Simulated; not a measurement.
## Bilayer TaSeS: surface electronic structure

How far below the vacuum do the levels of bilayer TaSeS lie, and where along the normal do they sit? Spin–orbit coupling is left out of the bands unless a step names it.

Main program and level: unnamed code; DFT, LDA, plane-wave PAW, default files, scalar-relativistic.

**1. The starting structure**

It takes space group P3m1 (No. 156, trigonal). The conventional cell has a = 3.433 Å, b = 3.433 Å, c = 6.400 Å, α = 90.00°, β = 90.00°, γ = 120.00°. Ta has 3 S at 2.49 Å and 3 Se at 2.62 Å nearest. Nearest to Se lie 3 Ta at 2.62 Å. Nearest to S lie 3 Ta at 2.49 Å. Farther neighbours and most contacts between anions are not listed.

**2. The crystal that the slab is cut from**

The crystal itself, as given and without relaxation, is the reference for what the surface changes.

Input file input.yaml:

```yaml
crystal:
  lattice:
    - [3.4333277683, 0.0, 0.0]
    - [-1.7166638842, 2.9733490669, 0.0]
    - [0.0, 0.0, 6.39995]
  atoms:
    - { symbol: Ta, position: [0.0, 0.0, 0.010597] }
    - { symbol: Se, position: [0.6666666667, 0.3333333333, 0.743908] }
    - { symbol: S, position: [0.3333333333, 0.6666666667, 0.245495] }
kpoints:
  mp_grid: { grid: [12, 12, 6] }
scf:
  occupations: { method: fermi_dirac, width: 0.05 }
  n_extra_bands: 12
hamiltonian:
  xc: lda
  pseudopotentials: { kind: paw }
output:
  forces: true
  stress: true
  efg: { contact_densities: true }
  dos:
    projected: true
    de: 0.05
    e_range: [-30, 12]
    nscf_kmesh: { grid: [18, 18, 10] }
```

Run with:

```console
> dft run input.yaml --threads 4 --pin off --max-ram 12288MiB --backend cpu --events-out ev --progress --plain --runs-dir out
```

Numbers of over 12 decimals in the logs are rounded to 6 here.

Output:

```text
scf.n_extra_bands = 12 over 18 filled bands (N_el = 35.0): the run solves 30 bands
Ta: output.efg is read without spin–orbit coupling, which moves field gradients at and beside such atoms by some per cent and up to a factor of two; PAW files take it under magnetization.noncollinear and magnetization.spin_orbit
Engine: dft, x86_64-unknown-linux-gnu
Pseudopotentials: kind: paw
Pseudopotential: Ta, paw, valence charge 13, recommended cutoff 420 eV (normal), Ta.paw
Pseudopotential: Se, paw, valence charge 16, recommended cutoff 420 eV (normal), Se.paw
Pseudopotential: S, paw, valence charge 6, recommended cutoff 420 eV (normal), S.paw
Functional definition: SPW92
  exchange = slater_x
  correlation = pw_c
Crystal: 3 atoms, lattice volume = 65.334 Å³
Basis set: ecut = 420 eV, 1305 PW (Γ)
Bands: 30, of which v1, the nominal top of the filled ones, is band 18 counted from 1 (17 counted from 0)
Symmetry: 6 space group operations
Space group: P3m1 (ITA 156), of the structure as read, at distance tolerance 4.0e-5 Å
k-points: 100 of 864 (time reversal used)
Non-local potential: Ta, projectors of the file, l = 0: 3, l = 1: 2, l = 2: 2, l = 3: 1
Non-local potential: Se, projectors of the file, l = 0: 2, l = 1: 2, l = 2: 3, l = 3: 1
Non-local potential: S, projectors of the file, l = 0: 2, l = 1: 2, l = 2: 2
PAW form: soft (Blöchl's): semilocal exchange-correlation on the pseudo side does not see the compensation charge
PAW frozen core: Ta, regenerated for the run's functional, and the local potential with it (the file was generated under x = pbe(κ = 0.804, μ = 0.219515), c = pbe(β = 0.066725))
PAW frozen core: Se, regenerated for the run's functional, and the local potential with it (the file was generated under x = pbe(κ = 0.804, μ = 0.219515), c = pbe(β = 0.066725))
PAW frozen core: S, regenerated for the run's functional, and the local potential with it (the file was generated under x = pbe(κ = 0.804, μ = 0.219515), c = pbe(β = 0.066725))
PAW one-centre angular grid: Ta, 590 points (default); XC on 64 Gauss nodes
PAW one-centre angular grid: Se, 590 points (default); XC on 64 Gauss nodes
PAW one-centre angular grid: S, 110 points (default); XC on 64 Gauss nodes
Initial density: superposition of atomic densities (neutral atoms: chi_scale 0, normalization atom), corrected by the library's trained network
Initial wavefunctions: pseudopotential atomic-orbital guess
Functional: x = slater, c = lda
SCF iter   1: F=—  HF=-15938.179094 eV  |F-HF|=—  |Δ(HF+E_count)|=         —  Δρ=5.92e-3  dr2=3.44e-2  ethr=1.77e-3  ⟨swp⟩=5.6  Hψ=14565  notcnv=0  defer=124
preconditioner: auto → LDOS  [metal: Δε(μ)=0.008 eV  Ē_g=12.586 eV  σ=0.050 eV  W_gap=0.04  n_scr=22 (ndim 8)  ℏωp=18.9 eV  f_vac=0.045  D(μ)=1.71/eV (n_scr^D=10)  β→1.0]
SCF iter   2: F=—  HF=-15938.173202 eV  |F-HF|=—  |Δ(HF+E_count)|=   5.89e-3  Δρ=1.70e-3  dr2=1.19e-3  ethr=9.84e-5  ⟨swp⟩=1.9  Hψ=4153  notcnv=0  defer=530
SCF iter   3: F=—  HF=-15938.173007 eV  |F-HF|=—  |Δ(HF+E_count)|=   1.95e-4  Δρ=8.03e-4  dr2=7.83e-4  ethr=3.41e-6  ⟨swp⟩=2.0  Hψ=4072  notcnv=0  defer=530
SCF iter   4: F=—  HF=-15938.172751 eV  |F-HF|=—  |Δ(HF+E_count)|=   2.57e-4  Δρ=1.29e-4  dr2=1.30e-5  ethr=2.24e-6  ⟨swp⟩=2.0  Hψ=4068  notcnv=0  defer=530
SCF iter   5: F=—  HF=-15938.172750 eV  |F-HF|=—  |Δ(HF+E_count)|=   8.87e-7  Δρ=4.41e-5  dr2=1.18e-6  ethr=3.72e-8  ⟨swp⟩=2.0  Hψ=4073  notcnv=0  defer=530
SCF iter   6: F=-15938.172749 eV  HF=-15938.172749 eV  |F-HF|=1.53e-8  |Δ(HF+E_count)|=   4.23e-7  Δρ=9.37e-6  dr2=5.15e-8  ethr=2.86e-10  ⟨swp⟩=7.9  Hψ=16862  notcnv=0
SCF 1 converged in 6 iterations: F = -15938.172749 eV  dr2 = 5.15e-8
  greatest PAW one-centre occupation: 1.000 electrons in one spin orbital (limit 2), on the Ta atom at site 0 (counted from 0), in its partial waves of l = 0
NSCF: frozen V_eff on 330 k-points
SCF converged after 6 iterations
Free energy (F): -15938.172749 eV
Harris-Foulkes:  -15938.172749 eV  (|F-HF|=1.53e-8)
Internal energy: -15938.159191 eV  (E = F + TS)
E sigma→0 (E₀):  -15938.165970 eV
Entropy (-TS):   -0.013558 eV (-4.519 meV/atom)
Fermi energy:    9.999744 eV
--- Per-component energies (eV) ---
  E_band       = -575.845948
  E_kinetic    = 590.725263
  E_local      = -4028.528542  (includes V_loc(G=0)·N_el)
  E_nonlocal   = -539.991988
  E_hartree    = 1850.884144
  E_xc         = -416.321228
  E_vxc        = -389.840917  (∫ρ·V_xc dr)
  E_paw        = -10544.413234  (= ΣΔE_a)
  E_vpaw       = 90.029342  (= ΣTr[D̂ρ^β])
  E_aug_tail   = -0.000446  (compensation charges beyond the density's cutoff)
  E_ewald      = -2853.142623
  E_core_change = 2.629463  (= ΣΔE_core)
  E_smearing   = -0.013558  (= −TS)
  E_closure    = -0.000000  (closes the sum)
  Σ components = -15938.172749   (vs F -15938.172749, Δ=0.00e0)
--- Forces (eV/Å), atoms counted from 1 ---
  atom   1  Ta     0.00000000     0.00000000    -0.03775472
  atom   2  Se    -0.00000000     0.00000000     0.64709047
  atom   3  S      0.00000000     0.00000000    -0.60945311
  max |Σ_I F_I| component: 1.17e-4 eV/Å
--- Stress (GPa, compression-positive) ---
       -6.845565       0.000000       0.000000
        0.000000      -6.845565       0.000000
        0.000000       0.000000      -7.021744
  P = ⅓ Tr σ = -6.9043 GPa (-69.043 kbar)
--- PAW observables at the nuclei: V_zz in 10²¹ V/m², potentials from the cell's mean, atoms counted from 1 ---
  atom   1  Ta V_zz =   -17.297163   η = 0.0000   by run symmetry: allowed
            electrostatic potential = -14487.542460 V   contact ρ = 8123663.566049 e/Å³
  atom   2  Se V_zz =    -2.549636   η = 0.0000   by run symmetry: allowed
            electrostatic potential = -4712.991368 V   contact ρ = 261631.741922 e/Å³
  atom   3  S  V_zz =    -0.577350   η = 0.0000   by run symmetry: allowed
            electrostatic potential = -1637.084207 V   contact ρ = 19606.260122 e/Å³
--- Band table (eV; the first three rows and the last of 100) ---
  k-point 0: bands = [... 14 lower, 8.5181, 9.7979, 9.7979, 9.9818, 10.1661, 10.1661, 13.7774, 13.7774, ... 8 higher]
  k-point 1: bands = [... 14 lower, 7.9635, 9.7726, 9.7726, 10.1621, 10.1621, 10.3104, 13.8404, 13.8404, ... 8 higher]
  k-point 2: bands = [... 14 lower, 7.0687, 9.7229, 9.7229, 10.1543, 10.1543, 10.6602, 13.9691, 13.9691, ... 8 higher]
  k-point 99: bands = [... 14 lower, 6.4325, 6.6689, 6.7079, 11.1798, 11.2092, 11.3486, 14.4988, 14.7682, ... 8 higher]
```

Run time: 11 s. Hardware: 4 threads of Intel Xeon Platinum 8375C at 2.90GHz (Ice Lake), shared host; peak memory 0.69 GiB.

In the SCF lines HF is the Harris–Foulkes energy and dr2 the Hartree energy of the density residual, in eV; the loop may stop once dr2 is under the threshold and the program's other checks hold. Hψ counts applications of the Hamiltonian.

This run has no spin polarisation although its electron count is odd.

This step gave:

```
free energy                                    : -15938.1727 eV
energy at zero smearing                        : -15938.1660 eV
smearing term TS                               : 0.01356 eV
Fermi energy                                   : 10.000 eV
symmetry operations                            : 6
pressure                                       : -6.904 GPa
zero of energy                                 : Fermi level
share of occupied states in no projected shell : 0.0102 of the occupied states in the window
DOS at the Fermi level                         : 1.829 states/eV/cell
```

This run's widths, added to any smearing of the DOS itself: Gaussian 0.35 eV, Lorentzian 0.05 eV plus 0.05 an eV of depth. The intensity by binding energy, zero at the Fermi level; values in % of the maximum within 13 eV:

```csv
binding energy (eV),21.2 eV,40.8 eV,1486.7 eV,2150 eV,9251.7 eV
-1,0.763,0.780,0.859,0.873,0.532
0,28.3,34.5,26.9,28.2,15.7
1,23.1,24.7,22.8,23.4,12.9
2,45.1,34.6,48.5,47.6,25.6
3,55.6,47.9,58.4,57.8,31.4
4,74.6,72.8,76.1,76.0,41.9
5,54.4,47.7,57.8,57.1,32.4
6,25.6,24.2,28.1,28.3,18.1
7,2.97,2.92,3.63,3.67,2.48
8,0.983,1.13,1.70,1.75,1.38
9,0.539,0.836,1.59,1.67,1.52
10,0.348,0.920,2.16,2.31,2.30
11,0.246,1.58,4.29,4.61,4.78
12,-,5.76,16.8,18.1,18.8
13,-,30.9,87.8,95.0,101
14,-,7.46,27.8,30.6,35.9
15,-,1.84,6.73,7.38,8.63
16,-,0.747,2.38,2.59,2.89
```

Maxima picked by a test of local sharpness, so broad peaks and shoulders can be missing; peaks within 0.45 eV of a curve's cut are left out. Valence peaks, by row:

```
photon energy (eV)  binding energy (eV)  height (% of the maximum within 13 eV)  main shell  its share (%)
              21.2                 4.85                                   57.73       Ta 5d           48.2
              21.2                 3.55                                     100       Ta 5d          61.54
              21.2                  2.6                                   55.48       Se 4p          44.89
              21.2                 0.25                                   42.96       Ta 5d          84.86
              40.8                   13                                   31.07       Ta 5d          53.76
              40.8                 4.85                                   50.47       Ta 5d          74.09
              40.8                 3.55                                     100       Ta 5d          82.64
              40.8                 0.25                                   51.79       Ta 5d          94.53
              1487                   13                                    88.3       Se 4s             44
              1487                 4.85                                   60.92       Ta 5d          41.52
              1487                 3.55                                     100       Ta 5d           55.9
              1487                 2.55                                   60.08       Se 4p          50.54
              1487                 0.25                                   40.82       Ta 5d          81.14
              2150                   13                                   95.48       Se 4s          46.97
              2150                 4.85                                   60.11       Ta 5d          45.25
              2150                 3.55                                     100       Ta 5d          60.11
              2150                 2.55                                   58.98       Se 4p          50.04
              2150                 0.25                                   42.74       Ta 5d          83.32
              9252                   13                                     101       Se 4s          63.11
              9252                 4.85                                    33.7       Ta 5d          44.93
              9252                 3.55                                   54.11       Ta 5d          61.85
              9252                 2.55                                   32.07       Se 4p          47.41
              9252                 0.25                                    23.8       Ta 5d          83.31
```

The spectra weight each projected shell by its atomic cross section (Dirac–Hartree–Slater) and angular factor, for unpolarised light with the analyser at 60° from the beam. Broadening, on top of any smearing of the DOS itself: a Gaussian of 0.35 eV and a Lorentzian of 0.05 eV plus 0.05 times the binding energy (full widths), Fermi edge at 77 K. The files freeze Ta 4f, so the spectra stop above those lines. Curves are cut 10 eV under the photon energy, above any shell that the free atom's threshold puts out of reach, or at the lower edge of the window: 11.2 eV at 21.2 eV, 16.1 eV at 40.8 eV, 16.1 eV at 1486.7 eV, 16.1 eV at 2150 eV and 16.1 eV at 9251.7 eV. Dipole terms alone, which is rough above 3 keV; no background, satellites or final-state effects.

How the area divides among the shells (%):

```csv
shell,21.2 eV,40.8 eV,1486.7 eV,2150 eV,9251.7 eV
Ta 6s,0.0,0.1,1.1,1.4,4.2
Ta 5d,55.5,75.4,37.0,38.7,29.4
Se 4s,0.0,2.0,15.9,17.9,34.6
Se 4p,28.7,8.9,23.3,22.1,15.5
S 3s,0.0,5.5,13.9,13.6,14.2
S 3p,15.6,7.9,8.6,6.0,1.6
```

Cross sections used, in Mb an electron:

| shell | 21.2 eV | 40.8 eV | 1486.7 eV | 2150 eV | 9251.7 eV |
| --- | --- | --- | --- | --- | --- |
| Ta 6s | 0.025 | 0.013 | 2.3e-4 | 1.2e-4 | 8.5e-6 |
| Ta 5d | 5.2 | 1.4 | 0.0012 | 5.7e-4 | 1.0e-5 |
| Se 4s | - | 0.075 | 0.0011 | 5.4e-4 | 2.4e-5 |
| Se 4p | 2.0 | 0.14 | 6.9e-4 | 2.9e-4 | 4.9e-6 |
| S 3s | - | 0.21 | 9.8e-4 | 4.3e-4 | 1.0e-5 |
| S 3p | 1.1 | 0.14 | 2.5e-4 | 8.0e-5 | 5.0e-7 |

At the Fermi level the DOS is 1.83 states/eV a cell, and on the broadened curves Ta 5d holds 69 % of the total there.

(Part 1 of 5 ends here.)

[Logs are printed without paths, hosts, clocks, repeated set-up lines and the standing remarks that a program may print on its own settings, such as how far it seeks lower states.]

[Hosts, paths, dates, database ids (printed as entryN), source tags and the programs' standing remarks are cut or masked in the printed files.]

[Maps of the electrostatic potential energy from the program leave out the sawtooth potential of an applied field or a dipole correction, so their vacuum need not be flat; work functions include it.]
